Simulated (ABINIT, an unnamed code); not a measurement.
# Iridium (Fm-3m): phonons and their coupling to the electrons, part 2 of 6

Aim: phonons of metallic Iridium (Fm-3m) and how strongly they couple to the electrons.

ABINIT 10.8.3; DFT PBE, scalar-relativistic, plane waves, PseudoDojo norm-conserving pseudopotentials.

So far. Step 3 (Relaxing the cell and atoms): The volume changes by +2.9 % in this run and stands +2.9 % from the first cell. Step 4 (Ground state): The cell stands at -0.87 GPa: the relaxation ran with a smoothed and higher cutoff, and the difference is a stress of the finite basis. The relaxed cell has a = 3.867 Å (conventional setting).

The database entry behind the starting cell differs from later determinations by our own check (0.1 to 0.3 % short, probably kX units), so it need not match the best structure at ambient conditions.

## (5) Zone-centre response

At q = 0 one unit cell holds all displacements. The response is solved for single atoms along the cell's directions, and symmetry skips those that follow from others. The crystal is treated as a metal, which screens a static field, so no field response is asked.

Contents of dfpt_gamma.abi:

```

# common to the responses
getwfk_filepath "gso_WFK"
kptopt 2
nqpt 1
qpt 0.0 0.0 0.0
asr 0
chneut 0

# displacements
rfphon 1
rfatpol 1 1
rfdir 1 1 1
tolvrs 1.0d-10
prtwf 0
prtpot 1

# basis, mesh and filling
ecut 30.0
ngkpt 12 12 12
nshiftk 1
shiftk 0.0 0.0 0.0
istwfk *1
occopt 7
tsmear 0.01
nband 15
nstep 100
diemac 1000000.0
prtebands 0
prtgsr 0

# cell and atoms
acell 5.167859915 5.167859915 5.167859915
rprim 
    0.0 0.7071067812 0.7071067812
    0.7071067812 0.0 0.7071067812
    0.7071067812 0.7071067812 0.0
ntypat 1
znucl 77
natom 1
typat 1
xred 
    0.0 0.0 0.0
pp_dirpath "./pseudo"
pseudos "Ir.upf"
```

Started as:

```sh
$ OMP_NUM_THREADS=1 mpirun -n 8 abinit dfpt_gamma.abi > dfpt_gamma.log
```

Numbers of over 12 decimals in the logs are rounded to 6 here.

dfpt_gamma.abo, the main output file:

```text
[banners, grids, parts of the stress and lines that vanish by symmetry left out]
- input  file    -> dfpt_gamma.abi
- output file    -> dfpt_gamma.abo
- root for input  files -> dfpt_gammai
- root for output files -> dfpt_gammao

 Symmetries : space group Fm -3 m (#225); Bravais cF (face-center cubic)
================================================================================
 Values of the parameters that define the memory need of the present run (RF).
     intxc =       0      iscf =       7    lmnmax =       8     lnmax =       8
     mgfft =      27  mpssoang =       4    mqgrid =    3001     natom =       1
  nloc_mem =       1    nspden =       1   nspinor =       1    nsppol =       1
      nsym =      48    n1xccc =    2501    ntypat =       1    occopt =       7
   xclevel =       2
-    mband =          15        mffmem =           1         mkmem =         109
-   mkqmem =         109        mk1mem =         109           mpw =         779
      nfft =       19683          nkpt =         868
- my_mband =          15
================================================================================
================================================================================

--------------------------------------------------------------------------------
------------- Echo of variables that govern the present computation ------------
--------------------------------------------------------------------------------
-
- outvars: echo of selected default values
-   iomode0 =  0 , fftalg0 =312 , wfoptalg0 =  0
-
- outvars: echo of global parameters not present in the input file
-  max_nthreads =    1
-
 -outvars: echo values of preprocessed input variables --------
            acell      5.1678599150E+00  5.1678599150E+00  5.1678599150E+00 Bohr
              amu      1.92220000E+02
              asr           0
           chneut           0
             ecut      3.00000000E+01 Hartree
-          fftalg         312
           istwfk        1    0    0    0    0    0    1    0    0    0
                         0    0    0    0    0    0    0    0    0    0
                         0    0    0    0    0    0    0    0    0    0
                         0    0    0    0    0    0    0    0    0    0
                         0    0    0    0    0    0    0    0    0    0
                       outvar_i_n : Printing only first  50 k-points.
              ixc     -101130
              kpt      0.00000000E+00  0.00000000E+00  0.00000000E+00
                       8.33333333E-02  0.00000000E+00  0.00000000E+00
                       1.66666667E-01  0.00000000E+00  0.00000000E+00
                       2.50000000E-01  0.00000000E+00  0.00000000E+00
                       [...]
                       outvar_i_n : Printing only first  50 k-points.
           kptopt           2
         kptrlatt       12    0    0      0   12    0      0    0   12
          kptrlen      6.20143190E+01
P           mkmem         109
P          mkqmem         109
P          mk1mem         109
            natom           1
            nband          15
           nbdbuf           2
            ngfft          27      27      27
             nkpt         868
             nqpt           1
            nstep         100
             nsym          48
           ntypat           1
              occ      2.000000  2.000000  2.000000  2.000000  2.000000  2.000000
                       2.000000  2.000000  1.000000  0.000000  0.000000  0.000000
                       0.000000  0.000000  0.000000
                       2.000000  2.000000  2.000000  2.000000  2.000000  2.000000
                       [...]
                       prtocc : prtvol=0, do not print more k-points.
           occopt           7
        optdriver           1
        prtebands           0
           prtgsr           0
           prtpot           1
            prtwf           0
           rfphon           1
            rprim      0.0000000000E+00  7.0710678120E-01  7.0710678120E-01
                       7.0710678120E-01  0.0000000000E+00  7.0710678120E-01
                       7.0710678120E-01  7.0710678120E-01  0.0000000000E+00
          spgroup         225
           symrel      1  0  0   0  1  0   0  0  1      -1  0  0   0 -1  0   0  0 -1
                       0 -1  1   0 -1  0   1 -1  0       0  1 -1   0  1  0  -1  1  0
                      -1  0  0  -1  0  1  -1  1  0       1  0  0   1  0 -1   1 -1  0
                       0  1 -1   1  0 -1   0  0 -1       0 -1  1  -1  0  1   0  0  1
                       [...]
           tolvrs      1.00000000E-10
            typat      1
              wtk        0.00058    0.00116    0.00116    0.00116    0.00116    0.00116
                         0.00058    0.00116    0.00116    0.00116    0.00116    0.00116
                         0.00116    0.00116    0.00116    0.00116    0.00116    0.00116
                         0.00116    0.00116    0.00116    0.00116    0.00116    0.00116
                       [...]
                       outvars : Printing only first  50 k-points.
            znucl       77.00000

================================================================================

 chkinp: Checking input parameters for consistency.

================================================================================
== DATASET  1 ==================================================================
-   mpi_nproc: 8, omp_nthreads: 1 (-1 if OMP is not activated)

--- !DatasetInfo
iteration_state: {dtset: 1, }
dimensions: {natom: 1, nkpt: 868, mband: 15, nsppol: 1, nspinor: 1, nspden: 1, mpw: 779, }
cutoff_energies: {ecut:  30.0, pawecutdg:  -1.0, }
electrons: {nelect:   1.70000000E+01, charge:   0.00000000E+00, occopt:   7.00000000E+00, tsmear:   1.00000000E-02, }
meta: {optdriver: 1, rfphon: 1, }
...

 mkfilename: getwfk from: gso_WFK

 Real(R)+Recip(G) space primitive vectors, cartesian coordinates (Bohr,Bohr^-1):
 R(1)=  0.0000000  3.6542288  3.6542288  G(1)= -0.1368278  0.1368278  0.1368278
 R(2)=  3.6542288  0.0000000  3.6542288  G(2)=  0.1368278 -0.1368278  0.1368278
 R(3)=  3.6542288  3.6542288  0.0000000  G(3)=  0.1368278  0.1368278 -0.1368278
 Unit cell volume ucvol=  9.7592670E+01 bohr^3
 Angles (23,13,12)=  6.00000000E+01  6.00000000E+01  6.00000000E+01 degrees
 setup1 : take into account q-point for computing boxcut.

 getcut: wavevector=  0.0000  0.0000  0.0000  ngfft=  27  27  27
         ecut(hartree)=     30.000   => boxcut(ratio)=   2.04352

--- Pseudopotential description ------------------------------------------------
- pspini: atom type   1  psp file is ./pseudo/Ir.upf

   4.70446538E+02                                ecore*ucvol(ha*bohr**3)
--------------------------------------------------------------------------------

 ==>  initialize data related to q vector <==

 The list of irreducible perturbations for this q vector is:
    1)    idir= 1    ipert=   1

================================================================================

 The perturbation idir=   2  ipert=   1 is
 symmetric of a previously calculated perturbation.
 So, its SCF calculation is not needed.

 The perturbation idir=   3  ipert=   1 is
 symmetric of a previously calculated perturbation.
 So, its SCF calculation is not needed.

--------------------------------------------------------------------------------
 Perturbation wavevector (in red.coord.)   0.000000  0.000000  0.000000
 Perturbation : displacement of atom   1   along direction   1
 Found     4 symmetries that leave the perturbation invariant.
 symkpt : the number of k-points, thanks to the symmetries,
 is reduced to   280 .

--------------------------------------------------------------------------------

--------------------------------------------------------------------------------

 dfpt_looppert : total number of electrons, from k and k+q
  fully or partially occupied states are    1.700000E+01 and    1.700000E+01.
 Initialisation of the first-order wave-functions :
  ireadwf=   0

--- !BeginCycle
iteration_state: {dtset: 1, }
solver: {iscf: 7, nstep: 100, nline: 4, wfoptalg: 0, }
tolerances: {tolvrs: 1.00E-10, }
...

     iter   2DEtotal(Ha)        deltaE(Ha) residm    vres2
-ETOT  1  0.821721     -3.539E+03 3.249E+01 1.012E+02
 ETOT  2 -7.90857763888653E-04 -8.225E-01 4.359E-01 1.881E+00
 ETOT  3 -1.60619929857830E-03 -8.153E-04 2.586E-03 3.280E-02
 ETOT  4 -1.61390920203530E-03 -7.710E-06 1.482E-03 1.960E-03
 ETOT  5 -1.61522493982602E-03 -1.316E-06 5.617E-05 1.257E-05
 ETOT  6 -1.61523126445218E-03 -6.325E-09 3.448E-05 4.532E-08
 ETOT  7 -1.61523130674368E-03 -4.229E-11 1.290E-06 1.618E-09
 ETOT  8 -1.61523130537944E-03  1.364E-12 5.805E-07 2.054E-10
 ETOT  9 -1.61523128900853E-03  1.637E-11 2.975E-08 7.015E-14

 At SCF step    9       vres2   =  7.01E-14 < tolvrs=  1.00E-10 =>converged.
================================================================================

 ----iterations are completed or convergence reached----

 Mean square residual over all n,k,spin=   85.454E-13; max=  29.746E-09

 Thirteen components of 2nd-order total energy (hartree) are
 1,2,3: 0th-order hamiltonian combined with 1st-order wavefunctions
     kin0=   1.73983589E+03 eigvalue=   1.40716064E+01  local=  -1.01042760E+03
 4,5,6: 1st-order hamiltonian combined with 1st and 0th-order wfs
 loc psp =  -3.11474955E+03  Hartree=   7.32160912E+02     xc=  -1.36213828E+02
 note that "loc psp" includes a xc core correction that could be resolved
 7,8,9: eventually, occupation + non-local contributions
    edocc=   3.15777944E+02     enl0=   1.88435901E+03   enl1=  -3.96437833E+03
 1-9 gives the relaxation energy (to be shifted if some occ is /=2.0)
   erelax=  -3.53956394E+03
 10,11,12 Non-relaxation  contributions : frozen-wavefunctions and Ewald
 fr.local=   1.52605365E+03 fr.nonlo=   1.98218838E+03  Ewald=   0.00000000E+00
 13,14 Frozen wf xc core corrections (1) and (2)
 frxc 1  =  -2.38007360E+02  frxc 2 =   2.69327658E+02
 Resulting in :
 2DEtotal=   -0.1615231289E-02 Ha. Also 2DEtotal=   -0.439526824818E-01 eV
    (2DErelax=   -3.5395639409E+03 Ha. 2DEnonrelax=    3.5395623256E+03 Ha)
    (  non-var. 2DEtotal :   -1.6153691293E-03 Ha)

================================================================================

 ---- first-order wavefunction calculations are completed ----

 ==> Compute Derivative Database <==

  2nd-order matrix (non-cartesian coordinates, masses not included,
   asr not included )
     j1       j2             matrix element
  dir pert dir pert     real part     imaginary part

   1    1   1    1        -0.0016153707         0.0000000000
   1    1   2    1        -0.0008076854         0.0000000000
   1    1   3    1        -0.0008076854         0.0000000000
   1    1   2    3         0.0000000000         0.0000000000
   1    1   3    3         0.0000000000         0.0000000000

   2    1   1    1        -0.0008076854         0.0000000000
   2    1   2    1        -0.0016153707         0.0000000000
   2    1   3    1        -0.0008076854         0.0000000000
   2    1   1    3         0.0000000000         0.0000000000
   2    1   3    3         0.0000000000         0.0000000000

   3    1   1    1        -0.0008076854         0.0000000000
   3    1   2    1        -0.0008076854         0.0000000000
   3    1   3    1        -0.0016153707         0.0000000000
   3    1   1    3         0.0000000000         0.0000000000
   3    1   2    3         0.0000000000         0.0000000000

   1    3   2    1         0.0000000000         0.0000000000
   1    3   3    1         0.0000000000         0.0000000000

   2    3   1    1         0.0000000000         0.0000000000
   2    3   3    1         0.0000000000         0.0000000000

   3    3   1    1         0.0000000000         0.0000000000
   3    3   2    1         0.0000000000         0.0000000000

  Dynamical matrix, in cartesian coordinates,
   if specified in the inputs, asr has been imposed
     j1       j2             matrix element
  dir pert dir pert     real part    imaginary part

   1    1   1    1        -0.0000604854         0.0000000000
   1    1   2    1         0.0000000000         0.0000000000
   1    1   3    1         0.0000000000         0.0000000000

   2    1   1    1         0.0000000000         0.0000000000
   2    1   2    1        -0.0000604854         0.0000000000
   2    1   3    1        -0.0000000000         0.0000000000

   3    1   1    1        -0.0000000000         0.0000000000
   3    1   2    1        -0.0000000000         0.0000000000
   3    1   3    1        -0.0000604854         0.0000000000

  Phonon wavevector (reduced coordinates) :  0.00000  0.00000  0.00000
 Phonon energies in Hartree :
  -1.313851E-05 -1.313851E-05 -1.313851E-05
 Phonon frequencies in cm-1    :
- -2.883569E+00 -2.883569E+00 -2.883569E+00

== END DATASET(S) ==============================================================
================================================================================

 -outvars: echo values of variables after computation
            acell      5.1678599150E+00  5.1678599150E+00  5.1678599150E+00 Bohr
           etotal     -1.6152312890E-03
            fcart      0.0000000000E+00  0.0000000000E+00  0.0000000000E+00
           strten      0.0000000000E+00  0.0000000000E+00  0.0000000000E+00
================================================================================
```

With one atom there are acoustic modes alone, which should vanish; they come out at 2.88 cm⁻¹ in size, the error that the sum rule removes later.

## (6) Phonons on a q mesh

Linear response treats each wavevector of the 4×4×4 mesh in the unit cell; the first-order potentials are kept for the electron-phonon matrix elements.

Contents of dfpt_q.abi:

```
ndtset 7

# wavevectors
qpt1 0.25 0.0 0.0
qpt2 0.5 0.0 0.0
qpt3 0.25 0.25 0.0
qpt4 0.5 0.25 0.0
qpt5 -0.25 0.25 0.0
qpt6 0.5 0.5 0.0
qpt7 -0.25 0.5 0.25

# displacements
getwfk_filepath "gso_WFK"
getwfq_filepath "gso_WFK"
kptopt 3
nqpt 1
rfphon 1
rfatpol 1 1
rfdir 1 1 1
tolvrs 1.0d-10
prtwf 0
prtpot 1

# basis, mesh and filling
ecut 30.0
ngkpt 12 12 12
nshiftk 1
shiftk 0.0 0.0 0.0
istwfk *1
occopt 7
tsmear 0.01
nband 15
nstep 100
diemac 1000000.0
prtebands 0
prtgsr 0

# cell and atoms
acell 5.167859915 5.167859915 5.167859915
rprim 
    0.0 0.7071067812 0.7071067812
    0.7071067812 0.0 0.7071067812
    0.7071067812 0.7071067812 0.0
ntypat 1
znucl 77
natom 1
typat 1
xred 
    0.0 0.0 0.0
pp_dirpath "./pseudo"
pseudos "Ir.upf"
```

Started as:

```sh
$ OMP_NUM_THREADS=1 mpirun -n 8 abinit dfpt_q.abi > dfpt_q.log
```

dfpt_q.abo, the main output file:

```text
[banners, grids, parts of the stress and lines that vanish by symmetry left out]
- input  file    -> dfpt_q.abi
- output file    -> dfpt_q.abo
- root for input  files -> dfpt_qi
[...]
DATASET    1 : space group Fm -3 m (#225); Bravais cF (face-center cubic)
[...]
nfft =       19683          nkpt =        1728
[...]
DATASET    2 : space group Fm -3 m (#225); Bravais cF (face-center cubic)
[...]
nfft =       19683          nkpt =        1728
[...]
DATASET    3 : space group Fm -3 m (#225); Bravais cF (face-center cubic)
[...]
nfft =       19683          nkpt =        1728
[...]
DATASET    4 : space group Fm -3 m (#225); Bravais cF (face-center cubic)
[...]
nfft =       19683          nkpt =        1728
[...]
DATASET    5 : space group Fm -3 m (#225); Bravais cF (face-center cubic)
[...]
nfft =       19683          nkpt =        1728
[...]
DATASET    6 : space group Fm -3 m (#225); Bravais cF (face-center cubic)
[...]
nfft =       19683          nkpt =        1728
[...]
DATASET    7 : space group Fm -3 m (#225); Bravais cF (face-center cubic)
[...]
nfft =       19683          nkpt =        1728
[...]
== DATASET  1 ==================================================================
[...]
cutoff_energies: {ecut:  30.0, pawecutdg:  -1.0, }
[...]
Perturbation : displacement of atom   1   along direction   1
[...]
-ETOT  1   6.236489     -4.173E+03 4.431E+01 1.840E+04
 ETOT  2   42.424141951427      3.619E+01 1.502E+00 6.110E+05
 ETOT  3   3.990203     -3.843E+01 2.369E-02 8.045E+02
 ETOT  4   3.926562     -6.364E-02 3.241E-03 3.016E+00
 ETOT  5   3.926175     -3.880E-04 5.606E-05 4.458E-01
[...]
At SCF step   12       vres2   =  1.60E-11 < tolvrs=  1.00E-10 =>converged.
[...]
Perturbation : displacement of atom   1   along direction   2
[...]
-ETOT  1   2.281790     -3.560E+03 3.595E+01 9.116E+01
[...]
At SCF step   11       vres2   =  4.67E-12 < tolvrs=  1.00E-10 =>converged.
[...]
Phonon wavevector (reduced coordinates) :  0.25000  0.00000  0.00000
 Phonon energies in Hartree :
[...]
Phonon frequencies in cm-1    :
-  8.524665E+01  8.524665E+01  1.633425E+02
[...]
== DATASET  2 ==================================================================
[...]
cutoff_energies: {ecut:  30.0, pawecutdg:  -1.0, }
[...]
- 77.00000  17.00000  171031                  znucl, zion, pspdat
[...]
Perturbation : displacement of atom   1   along direction   1
[...]
-ETOT  1   6.255599     -3.833E+03 4.965E+01 1.249E+03
[...]
At SCF step   12       vres2   =  7.13E-13 < tolvrs=  1.00E-10 =>converged.
[...]
Perturbation : displacement of atom   1   along direction   2
[...]
-ETOT  1   6.636053     -3.927E+03 3.980E+01 1.811E+03
[...]
ETOT  8   5.253043     -2.803E-09 8.475E-09 5.648E-08
 ETOT  9   5.253043     -4.411E-11 4.327E-10 8.459E-11
 At SCF step    9       vres2   =  8.46E-11 < tolvrs=  1.00E-10 =>converged.
[...]
Phonon wavevector (reduced coordinates) : -0.25000  0.50000  0.25000
 Phonon energies in Hartree :
[...]
Phonon frequencies in cm-1    :
-  1.575600E+02  1.644375E+02  1.644375E+02
[...]
fcart7     0.0000000000E+00  0.0000000000E+00  0.0000000000E+00
       
================================================================================
```

Read from the output:

- lowest mode on the q mesh (acoustic ones at the zone centre apart): 85.25 cm⁻¹

Frequencies (cm⁻¹) before the sum rule at the irreducible wavevectors but Γ, which is solved apart; negative means imaginary. Frequencies by wavevector:

| q (fractions) | star | mode 1 | mode 2 | mode 3 |
| --- | --- | --- | --- | --- |
| 0.25 0 0 | 8 | 85.25 | 85.25 | 163.3 |
| 0.5 0 0 | 4 | 113.7 | 113.7 | 193.5 |
| 0.25 0.25 0 | 6 | 111.4 | 111.4 | 174.7 |
| 0.5 0.25 0 | 24 | 132.7 | 148.6 | 182.2 |
| -0.25 0.25 0 | 12 | 123.5 | 137.6 | 182.9 |
| 0.5 0.5 0 | 3 | 141.3 | 141.3 | 191.1 |
| -0.25 0.5 0.25 | 6 | 157.6 | 164.4 | 164.4 |

[end of part 2 of 6]

[Host names and launcher messages were left out of these logs when they were recorded.]

[Logs are printed without paths, hosts, clocks, repeated set-up lines and the standing remarks that a program may print on its own settings, such as how far it seeks lower states.]

[Hosts, paths, dates, database ids (printed as entryN), source tags and the programs' standing remarks are cut or masked in the printed files.]
